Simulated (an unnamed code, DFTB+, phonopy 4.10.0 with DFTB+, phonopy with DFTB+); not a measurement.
# Lithium (Im-3m): cheap methods against DFT phonons, part 2 of 3

What does a cheap method lose on the vibrations of Lithium (Im-3m)?

unnamed code; DFT LDA, scalar-relativistic, plane waves, PAW (first level; the others are named where they enter).

So far, highest frequency (cm⁻¹): step 6 (linear response in the unnamed code) 344.

## Step 7: Forces on displaced supercells, DFTB+ GFN1-xTB

Moving one atom of a 4×4×4 supercell by 0.03 Å and reading all forces gives a row of force constants; symmetry keeps the number of cells small. Extended tight binding keeps a minimal basis and fitted matrix elements, to save cost against DFT; its parameters were fitted to molecules.

This step: GFN1-xTB tight binding, periodic (DFTB+ 25.1).

The input, forces.py:

```python
import os
import numpy as np
from ase.io import read, write
from ase.units import Rydberg
from ase.calculators.dftb import Dftb
from glob import glob

def calculator(label):
    return Dftb(label=label, directory=label, kpts={'size': (4, 4, 4), 'gamma': True}, Hamiltonian_='xTB', Hamiltonian_Method='GFN1-xTB', Hamiltonian_SCCTolerance=1e-8, Hamiltonian_MaxSCCIterations=200, Hamiltonian_Filling='Fermi { Temperature [K] = 1160 }', Hamiltonian_Mixer='Broyden { MixingParameter = 0.1 }')

forces = []
for name in sorted(glob('POSCAR-*')):
    atoms = read(name, format='vasp')
    atoms.calc = calculator(name.replace('POSCAR', 'disp'))
    forces.append(atoms.get_forces())
    print(name, 'energy', round(atoms.get_potential_energy(), 6), 'eV  largest force', round(float(abs(forces[-1]).max()), 5), 'eV/A', flush=True)
np.save('forces.npy', np.array(forces))
```

The input, POSCAR:

```
Li
 1.0000000000000000
     1.6817515248999999    1.6817515248999999    1.6817515248999999
    -1.6817515248999999    1.6817515248999999    1.6817515248999999
    -1.6817515248999999   -1.6817515248999999    1.6817515248999999
 Li 
   1
Direct
  0.0000000000000000  0.0000000000000000  0.0000000000000000
```

The input, displace.py:

```python
import phonopy
from phonopy.interface.calculator import read_crystal_structure, write_supercells_with_displacements
cell, info = read_crystal_structure('POSCAR', interface_mode='vasp')
ph = phonopy.Phonopy(cell, supercell_matrix=[4, 4, 4], primitive_matrix='P')
ph.generate_displacements(distance=0.03)
write_supercells_with_displacements('vasp', ph.supercell, ph.supercells_with_displacements)
ph.save('phonopy_disp.yaml')
print(len(ph.supercells_with_displacements), 'displaced supercells of', len(ph.supercell), 'atoms')
```

Command:

```sh
> python displace.py
> OMP_NUM_THREADS=2 python forces.py
```

The program printed:

```text
POSCAR-001 energy -706.272834 eV  largest force 0.00849 eV/A
```

The largest force component is 0.0085 eV/Å.

## Step 8: Force constants by phonopy, DFTB+ GFN1-xTB

Forces over shifts give the constants, symmetry fills in the rest, and the drift of the forces is removed so that the acoustic modes vanish at Γ. Only wavevectors that fit the supercell are exact.

The input, phonons.py:

```python
import numpy as np
import phonopy

ph = phonopy.load('phonopy_disp.yaml', produce_fc=False, is_nac=False)
f = np.load('forces.npy')
ph.forces = f - f.mean(axis=1, keepdims=True)
ph.produce_force_constants()
ph.symmetrize_force_constants()
ph.run_mesh([4, 4, 4], is_gamma_center=True)
m = ph.get_mesh_dict()
for q, w, x in zip(m['qpoints'], m['weights'], m['frequencies']):
    print('q', np.round(q, 4), 'weight', w, 'THz', np.round(x, 3))
ph.run_mesh([15, 15, 15], is_gamma_center=True)
ph.run_thermal_properties(temperatures=[100, 300], cutoff_frequency=0.05)
for t, F, S, C in zip(*ph.thermal_properties.thermal_properties):
    print(f'T {t:.0f} K  F {F:.3f} kJ/mol  S {S:.3f} J/K/mol  Cv {C:.3f} J/K/mol')
```

Command:

```sh
> python phonons.py
```

The program printed:

```text
<dir> DeprecationWarning: get_mesh_dict() is deprecated. Use the mesh property to access the Mesh result object; its qpoints, weights, frequencies, eigenvectors, and group_velocities attributes replace the dict keys.
  m = ph.get_mesh_dict()
q [0. 0. 0.] weight 1 THz [-0. -0. -0.]
q [0.25 0.   0.  ] weight 12 THz [-0.806  2.304  5.383]
q [-0.5  0.   0. ] weight 6 THz [-1.468  2.991  5.834]
q [0.5  0.25 0.  ] weight 24 THz [2.009 3.976 5.944]
q [0.25 0.25 0.25] weight 6 THz [3.919 3.919 5.064]
q [-0.5   0.25  0.25] weight 12 THz [3.652 4.785 5.596]
q [ 0.25 -0.25  0.25] weight 2 THz [4.151 4.151 4.151]
q [-0.5 -0.5 -0.5] weight 1 THz [5.382 5.382 5.382]
T 100 K  F 1.574 kJ/mol  S 16.193 J/K/mol  Cv 18.032 J/K/mol
T 300 K  F -4.358 kJ/mol  S 39.810 J/K/mol  Cv 23.485 J/K/mol
```

Numbers from this step:

```yaml
share_of_modes_beyond_3i_cm_minus1_on_the_dense_interpolated_mesh: 0.0311
lowest_frequency_on_the_path: -48.98 cm⁻¹
lowest_mode_on_the_q_mesh_acoustic_ones_at_the_zone_centre_apart: -48.98 cm⁻¹
```

Frequencies (cm⁻¹) at each irreducible wavevector; negative means imaginary. Frequencies by wavevector:

```csv
q (fractions),star,mode 1,mode 2,mode 3
0 0 0,1,0,0,0
0.25 0 0,12,-26.88,76.86,179.6
-0.5 0 0,6,-48.98,99.77,194.6
0.5 0.25 0,24,67.03,132.6,198.3
0.25 0.25 0.25,6,130.7,130.7,168.9
-0.5 0.25 0.25,12,121.8,159.6,186.7
0.25 -0.25 0.25,2,138.5,138.5,138.5
-0.5 -0.5 -0.5,1,179.5,179.5,179.5
```

Phonopy, no LO-TO term. The phonon branches at the labelled points (cm⁻¹):

```csv
point,branch 1,branch 2,branch 3
Γ,0,0,0
halfway,131,131,169
H,180,180,180
halfway,122,160,187
N,-49,100,195
halfway,-27,77,180
Γ,0,0,0
halfway,69,69,201
P,138,138,138
halfway,95,179,179
H,180,180,180
jump to P,138,138,138
halfway,76,127,189
N,-49,100,195
```

The phonon branches as a text plot (rows in cm⁻¹):

```
    200 |                     ***          **                  *
    190 |                *****            *  *                * *
    179 |          ******        *            *     *******  *
    168 |     *** **  ***                *         *     *  *
    158 |    *   *       *        *            *  *     *
    147 |       *                                *         *
    136 |               * *        *    *       *      *   **
    126 |   *  *         * *                   *           * **
    115 |                   *                 *  *    *
    105 |     *              **              *              *  **
     94 |  *                   **      *          *  *
     84 |    *            *                 *      **        *
     73 |                        *  *      *
     62 |   *                     *                           *
     52 | *                *       *      *
     41 |  *                         *   *
     30 |                           *
     20 | *                             *
      9 |                   *        * *                       *
     -1 |*                            *
    -12 |                            *
    -22 |                        ****
    -33 |                      **
    -44 |                    **                                 *
         Γ           H       N        Γ         P        H|P    N
```

The thermal lines of the log leave the imaginary modes out and are not taken as results.

The top of the spectrum, reached at another wavevector, goes from 344 cm⁻¹ in the first level to 205 cm⁻¹ in the same cell, which was relaxed with LDA and not with GFN1-xTB. An imaginary mode of 49i cm⁻¹ appears.

## Step 9: The two compared: unnamed-code LDA and DFTB+ GFN1-xTB

Modes are matched by rank at each shared wavevector, so modes of unlike symmetry can be paired where their order differs.

Numbers from this step:

```yaml
root_mean_square_difference: 114.7 cm⁻¹
largest_difference: 164.0 cm⁻¹
root_mean_square_difference_on_the_path: 110.8 cm⁻¹
largest_difference_on_the_path: 164 cm⁻¹
```

The 12 of 21 modes that differ most. Frequencies side by side:

```csv
q (reciprocal lattice),mode,unnamed-code LDA (cm⁻¹),DFTB+ GFN1-xTB (cm⁻¹)
0 0 -0.5,3,332.2,194.6
0 0.25 -0.5,2,258.9,132.6
0 0.25 -0.5,3,311.1,198.3
0.25 0.25 -0.5,1,223.6,121.8
0.25 0.25 -0.5,2,291.4,159.6
0.25 0.25 -0.5,3,324.5,186.7
0.25 -0.25 0.25,1,274,138.5
0.25 -0.25 0.25,2,274,138.5
0.25 -0.25 0.25,3,274,138.5
-0.5 -0.5 -0.5,1,343.5,179.5
-0.5 -0.5 -0.5,2,343.5,179.5
-0.5 -0.5 -0.5,3,343.5,179.5
```

Lines: unnamed-code LDA. The phonon branches at the labelled points (cm⁻¹):

```csv
point,branch 1,branch 2,branch 3
Γ,0,0,0
halfway,220,231,231
H,344,344,344
halfway,224,291,324
N,25,180,332
halfway,24,132,234
Γ,0,0,0
halfway,148,148,264
P,274,274,274
halfway,169,316,316
H,344,344,344
P,274,274,274
halfway,168,241,329
N,25,180,332
```

The same for DFTB+ GFN1-xTB:

```csv
point,branch 1,branch 2,branch 3
Γ,0,0,0
H,180,180,180
N,-49,100,195
Γ,0,0,0
P,138,138,138
H,180,180,180
P,138,138,138
N,-49,100,195
```

The first set of phonon branches as a text plot (rows in cm⁻¹):

```
    335 |          *****   ****                         ***   ***
    319 |         **    ***                  *      **** *   *
    303 |              **      *              **  **        *
    286 |        **      *      *           *    *      *  *
    270 |       **                         *    *          **
    254 |               * *                    *       *   * *
    237 |      **                *        *   *  *
    221 |      *         * *                 *              * *
    204 |     *             *     *               *   *        *
    188 |     *              *           *                   *  *
    172 |    *                **            *      * *
    155 |                 *     *  *    *  *
    139 |   **                   *                  *         *
    123 |                  *              *
    106 |   *                     *    *
     90 |  *                       **    *                     *
     74 |                   *
     57 |  *                            *
     41 | *                    **   **                          *
     25 | *                  **  *   * *
      8 |                         *
     -8 |*                           **
    -24 |                          **
    -41 |
         Γ           H       N        Γ         P         P     N
```

Differences on the mesh leave out the acoustic modes at Γ and count each listed wavevector once.

The largest difference on the solved modes is 164.0 cm⁻¹, 48 % of the first level's highest frequency, between 344 and 180 cm⁻¹ as paired by rank.

## Step 10: The level's own cell, DFTB+ GFN1-xTB

A level has its own equilibrium cell, which is sought here; levels that aren't relaxed below take the first one's cell. 

The input, relax.py:

```python
import os
import numpy as np
from ase.io import read, write
from ase.units import Rydberg
from ase.calculators.dftb import Dftb
from ase.constraints import FixSymmetry
from ase.optimize import BFGS
from ase.filters import FrechetCellFilter

def calculator(label):
    return Dftb(label=label, directory=label, kpts={'size': (16, 16, 16), 'gamma': True}, Hamiltonian_='xTB', Hamiltonian_Method='GFN1-xTB', Hamiltonian_SCCTolerance=1e-8, Hamiltonian_MaxSCCIterations=200, Hamiltonian_Filling='Fermi { Temperature [K] = 1160 }', Hamiltonian_Mixer='Broyden { MixingParameter = 0.1 }')

atoms = read('POSCAR')
atoms.set_constraint(FixSymmetry(atoms))
atoms.calc = calculator('relax')
opt = BFGS(FrechetCellFilter(atoms), trajectory='relax.traj')
if not opt.run(fmax=0.002, steps=60):
    raise RuntimeError('relaxation not converged')
print('cell', atoms.cell.cellpar().round(4), 'volume per atom', round(atoms.get_volume() / len(atoms), 4))
atoms.set_constraint()
if not os.environ.get('OMPI_COMM_WORLD_RANK', '0').strip('0'):
    write('POSCAR_relaxed', atoms, format='vasp', direct=True, parallel=False)
```

POSCAR is that of step 7.

Command:

```sh
> OMP_NUM_THREADS=2 python relax.py
```

The program printed:

```text
[clock times left out]
Step          Energy          fmax
BFGS:    0      -11.035410        0.965494
BFGS:    1      -11.073312        0.875155
BFGS:    2      -11.280845        0.223188
BFGS:    3      -11.298487        0.048742
BFGS:    4      -11.299299        0.008071
BFGS:    5      -11.299289        0.001667
cell [  3.5881   3.5881   3.5881  70.5288 109.4712  70.5288] volume per atom 35.5595
```

The steps of the relaxation:

```csv
step,energy less that of the first step (eV),volume (Å³)
1,0.0000,19.03
2,-0.0379,19.83
3,-0.2454,29.61
4,-0.2631,33.96
5,-0.2639,35.29
6,-0.2639,35.56
```

```csv
cell as run,before,after,change
a (Å),2.913,3.588,+23.2 %
b (Å),2.913,3.588,+23.2 %
c (Å),2.913,3.588,+23.2 %
volume (Å³/atom),19.03,35.56,+86.9 %
```

The relaxed structure:

```cif
data_structure
_symmetry_space_group_name_H-M 'P 1'
_symmetry_Int_Tables_number 1
_cell_length_a 3.5881
_cell_length_b 3.5881
_cell_length_c 3.5881
_cell_angle_alpha 70.529
_cell_angle_beta 109.471
_cell_angle_gamma 70.529
_cell_volume 35.56
loop_
_atom_site_label
_atom_site_type_symbol
_atom_site_fract_x
_atom_site_fract_y
_atom_site_fract_z
_atom_site_occupancy
Li1 Li 0.00000 0.00000 0.00000 1
```

Numbers from this step:

```yaml
volume_per_atom: 35.56 Å³
```

Its volume is 86.9 % above that of the first level.

## Step 11: Forces on displaced supercells, DFTB+ GFN1-xTB (own cell)

forces.py is that of step 7.

The input, POSCAR:

```
Li
 1.0000000000000000
     2.0715642000000010    2.0715642000000001    2.0715642000000019
    -2.0715642000000014    2.0715642000000023    2.0715642000000005
    -2.0715641999999992   -2.0715642000000019    2.0715642000000019
 Li 
   1
Direct
  0.0000000000000000 -0.0000000000000000 -0.0000000000000000
```

displace.py is that of step 7.

Command:

```sh
> python displace.py
> OMP_NUM_THREADS=2 python forces.py
```

The program printed:

```text
POSCAR-001 energy -723.154447 eV  largest force 0.00082 eV/A
```

The largest force component is 8.2e-4 eV/Å; forces this small want a tight SCF.

## Step 12: From forces to phonons, DFTB+ GFN1-xTB (own cell)

phonons.py is that of step 8.

Command:

```sh
> python phonons.py
```

The program printed:

```text
<dir> DeprecationWarning: get_mesh_dict() is deprecated. Use the mesh property to access the Mesh result object; its qpoints, weights, frequencies, eigenvectors, and group_velocities attributes replace the dict keys.
  m = ph.get_mesh_dict()
q [0. 0. 0.] weight 1 THz [-0. -0. -0.]
q [0.25 0.   0.  ] weight 12 THz [-0.656 -0.281  2.21 ]
q [-0.5  0.   0. ] weight 6 THz [-1.053 -0.78   1.242]
q [0.5  0.25 0.  ] weight 24 THz [0.303 1.348 2.053]
q [0.25 0.25 0.25] weight 6 THz [1.317 1.566 1.566]
q [-0.5   0.25  0.25] weight 12 THz [-0.619  1.37   1.952]
q [ 0.25 -0.25  0.25] weight 2 THz [1.12 1.12 1.12]
q [-0.5 -0.5 -0.5] weight 1 THz [2.041 2.041 2.041]
T 100 K  F -0.906 kJ/mol  S 28.539 J/K/mol  Cv 17.829 J/K/mol
T 300 K  F -8.974 kJ/mol  S 48.653 J/K/mol  Cv 18.550 J/K/mol
```

Worked out from the results:

| Quantity | Value |
| --- | --- |
| share of modes beyond 3i cm⁻¹ on the dense interpolated mesh | 0.2444 |
| lowest frequency on the path | -35.12 cm⁻¹ |
| lowest mode on the q mesh (acoustic ones at the zone centre apart) | -35.11 cm⁻¹ |

Frequencies (cm⁻¹) at each irreducible wavevector; negative means imaginary. Frequencies by wavevector:

```csv
q (fractions),star,mode 1,mode 2,mode 3
0 0 0,1,0,0,0
0.25 0 0,12,-21.89,-9.39,73.72
-0.5 0 0,6,-35.11,-26.01,41.44
0.5 0.25 0,24,10.11,44.97,68.49
0.25 0.25 0.25,6,43.92,52.25,52.25
-0.5 0.25 0.25,12,-20.63,45.69,65.12
0.25 -0.25 0.25,2,37.35,37.35,37.35
-0.5 -0.5 -0.5,1,68.08,68.08,68.08
```

Phonopy, no LO-TO term. Phonon branches along the path, in cm⁻¹:

```csv
point,branch 1,branch 2,branch 3
Γ,0,0,0
halfway,44,52,52
H,68,68,68
halfway,-21,46,65
N,-35,-26,41
halfway,-22,-9,74
Γ,0,0,0
halfway,21,21,83
P,37,37,37
halfway,-10,57,57
H,68,68,68
jump to P,37,37,37
halfway,24,34,57
N,-35,-26,41
```

The phonon branches as a text plot (rows in cm⁻¹):

```
     80 |                                 ***
     76 |                        *
     71 |         ******        * *      *
     66 |    *   *   ** **                   *           **
     61 |     * *   * **       *   *                    *
     56 |   *                           *     *    ***** *   **
     51 |      *       ** *                       *         *  *
     46 |  *   *         *    *                *        *
     41 |     *    *      ****         *         *         **   *
     36 |                  *                 ****          * *
     31 |                           *       *    *     *    * *
     26 |                                         *          *
     21 | *  *              *              *       *
     17 |               *            *                *       *
     12 |
      7 |                                                      *
      2 |*      *                     *   *
     -3 |
     -8 | * *                   **   *              **
    -13 |  *                   *  * *  *
    -18 |         *                *    **
    -23 |                *    * ****                           **
    -28 |                    * *
    -33 |        *        *****                                 *
         Γ           H       N        Γ         P        H|P    N
```

The thermal lines of the log leave the imaginary modes out and are not taken as results.

The top of the spectrum, reached at another wavevector, goes from 344 cm⁻¹ in the first level to 83 cm⁻¹, in a cell 86.9 % larger, which alone would push it that way. An imaginary mode of 35i cm⁻¹ appears.

## Step 13: Side by side: unnamed-code LDA and DFTB+ GFN1-xTB (own cell)

Modes are paired by rank here, not by symmetry.

Worked out from the results:

| Quantity | Value |
| --- | --- |
| root-mean-square difference | 215.4 cm⁻¹ |
| largest difference | 290.8 cm⁻¹ |
| root-mean-square difference on the path | 206.5 cm⁻¹ |
| largest difference on the path | 307.9 cm⁻¹ |

The 12 of 21 modes that differ most. Frequencies side by side:

```csv
q (reciprocal lattice),mode,unnamed-code LDA (cm⁻¹),DFTB+ GFN1-xTB (own cell) (cm⁻¹)
0 0 -0.5,3,332.2,41.44
0 0.25 -0.5,2,258.9,44.97
0 0.25 -0.5,3,311.1,68.49
0.25 0.25 -0.5,1,223.6,-20.63
0.25 0.25 -0.5,2,291.4,45.69
0.25 0.25 -0.5,3,324.5,65.12
0.25 -0.25 0.25,1,274,37.35
0.25 -0.25 0.25,2,274,37.35
0.25 -0.25 0.25,3,274,37.35
-0.5 -0.5 -0.5,1,343.5,68.08
-0.5 -0.5 -0.5,2,343.5,68.08
-0.5 -0.5 -0.5,3,343.5,68.08
```

Lines: unnamed-code LDA. The phonon branches at the labelled points (cm⁻¹):

```csv
point,branch 1,branch 2,branch 3
Γ,0,0,0
halfway,220,231,231
H,344,344,344
halfway,224,291,324
N,25,180,332
halfway,24,132,234
Γ,0,0,0
halfway,148,148,264
P,274,274,274
halfway,169,316,316
H,344,344,344
P,274,274,274
halfway,168,241,329
N,25,180,332
```

The same for DFTB+ GFN1-xTB (own cell):

```csv
point,branch 1,branch 2,branch 3
Γ,0,0,0
H,68,68,68
N,-35,-26,41
Γ,0,0,0
P,37,37,37
H,68,68,68
P,37,37,37
N,-35,-26,41
```

The first set of phonon branches as a text plot (rows in cm⁻¹):

```
    336 |          *****   ****                         ***   ***
    320 |         **  * ***                  *      **** *   *
    304 |              **      *              **  **        *
    288 |        **      *      *           *    *      *  *
    273 |       *                               *          **
    257 |        *      * *                *   *       *   * *
    241 |       *                *            *  *
    225 |      *         * *              *  *              * *
    209 |                   *                     *   *        *
    194 |     *                   *      *                   *
    178 |    *               ***            *                   *
    162 |                       *  *               * *
    146 |    *            *             *  *        *         *
    131 |   *                    *
    115 |                  *      *       *
     99 |  **                          *                       *
     83 |                   *      **    *
     67 |  *
     52 | *                             *
     36 | *                    **   ** *                        *
     20 |                    **  *   *
      4 |*                        *   *
    -11 |                          ***
    -27 |
         Γ           H       N        Γ         P         P     N
```

Differences on the mesh leave out the acoustic modes at Γ and count each listed wavevector once.

The largest difference on the solved modes is 290.8 cm⁻¹, 85 % of the first level's highest frequency, between 332 and 41 cm⁻¹ as paired by rank.

## Step 14: Displaced cells, DFTB+ GFN2-xTB

Extended tight binding keeps a minimal basis and fitted matrix elements, to save cost against DFT; its parameters were fitted to molecules.

This step: GFN2-xTB tight binding, periodic (DFTB+ 25.1).

Changes to forces.py since step 11:

```diff
@@ -8,3 +8,3 @@
 def calculator(label):
-    return Dftb(label=label, directory=label, kpts={'size': (4, 4, 4), 'gamma': True}, Hamiltonian_='xTB', Hamiltonian_Method='GFN1-xTB', Hamiltonian_SCCTolerance=1e-8, Hamiltonian_MaxSCCIterations=200, Hamiltonian_Filling='Fermi { Temperature [K] = 1160 }', Hamiltonian_Mixer='Broyden { MixingParameter = 0.1 }')
+    return Dftb(label=label, directory=label, kpts={'size': (4, 4, 4), 'gamma': True}, Hamiltonian_='xTB', Hamiltonian_Method='GFN2-xTB', Hamiltonian_SCCTolerance=1e-8, Hamiltonian_MaxSCCIterations=200, Hamiltonian_Filling='Fermi { Temperature [K] = 1160 }', Hamiltonian_Mixer='Broyden { MixingParameter = 0.1 }')
```

The input, POSCAR:

```
Li
 1.0000000000000000
     1.6817515248999999    1.6817515248999999    1.6817515248999999
    -1.6817515248999999    1.6817515248999999    1.6817515248999999
    -1.6817515248999999   -1.6817515248999999    1.6817515248999999
 Li 
   1
Direct
  0.0000000000000000  0.0000000000000000  0.0000000000000000
```

displace.py is that of step 11.

Command:

```sh
> python displace.py
> OMP_NUM_THREADS=2 python forces.py
```

The program printed:

```text
POSCAR-001 energy -467.969877 eV  largest force 0.01868 eV/A
```

The largest force component is 0.019 eV/Å.

[end of part 2 of 3]

[Host names and launcher messages were left out of these logs when they were recorded.]

[Logs are printed without paths, hosts, clocks, repeated set-up lines and the standing remarks that a program may print on its own settings, such as how far it seeks lower states.]

[Hosts, paths, dates, database ids (printed as entryN), source tags and the programs' standing remarks are cut or masked in the printed files.]
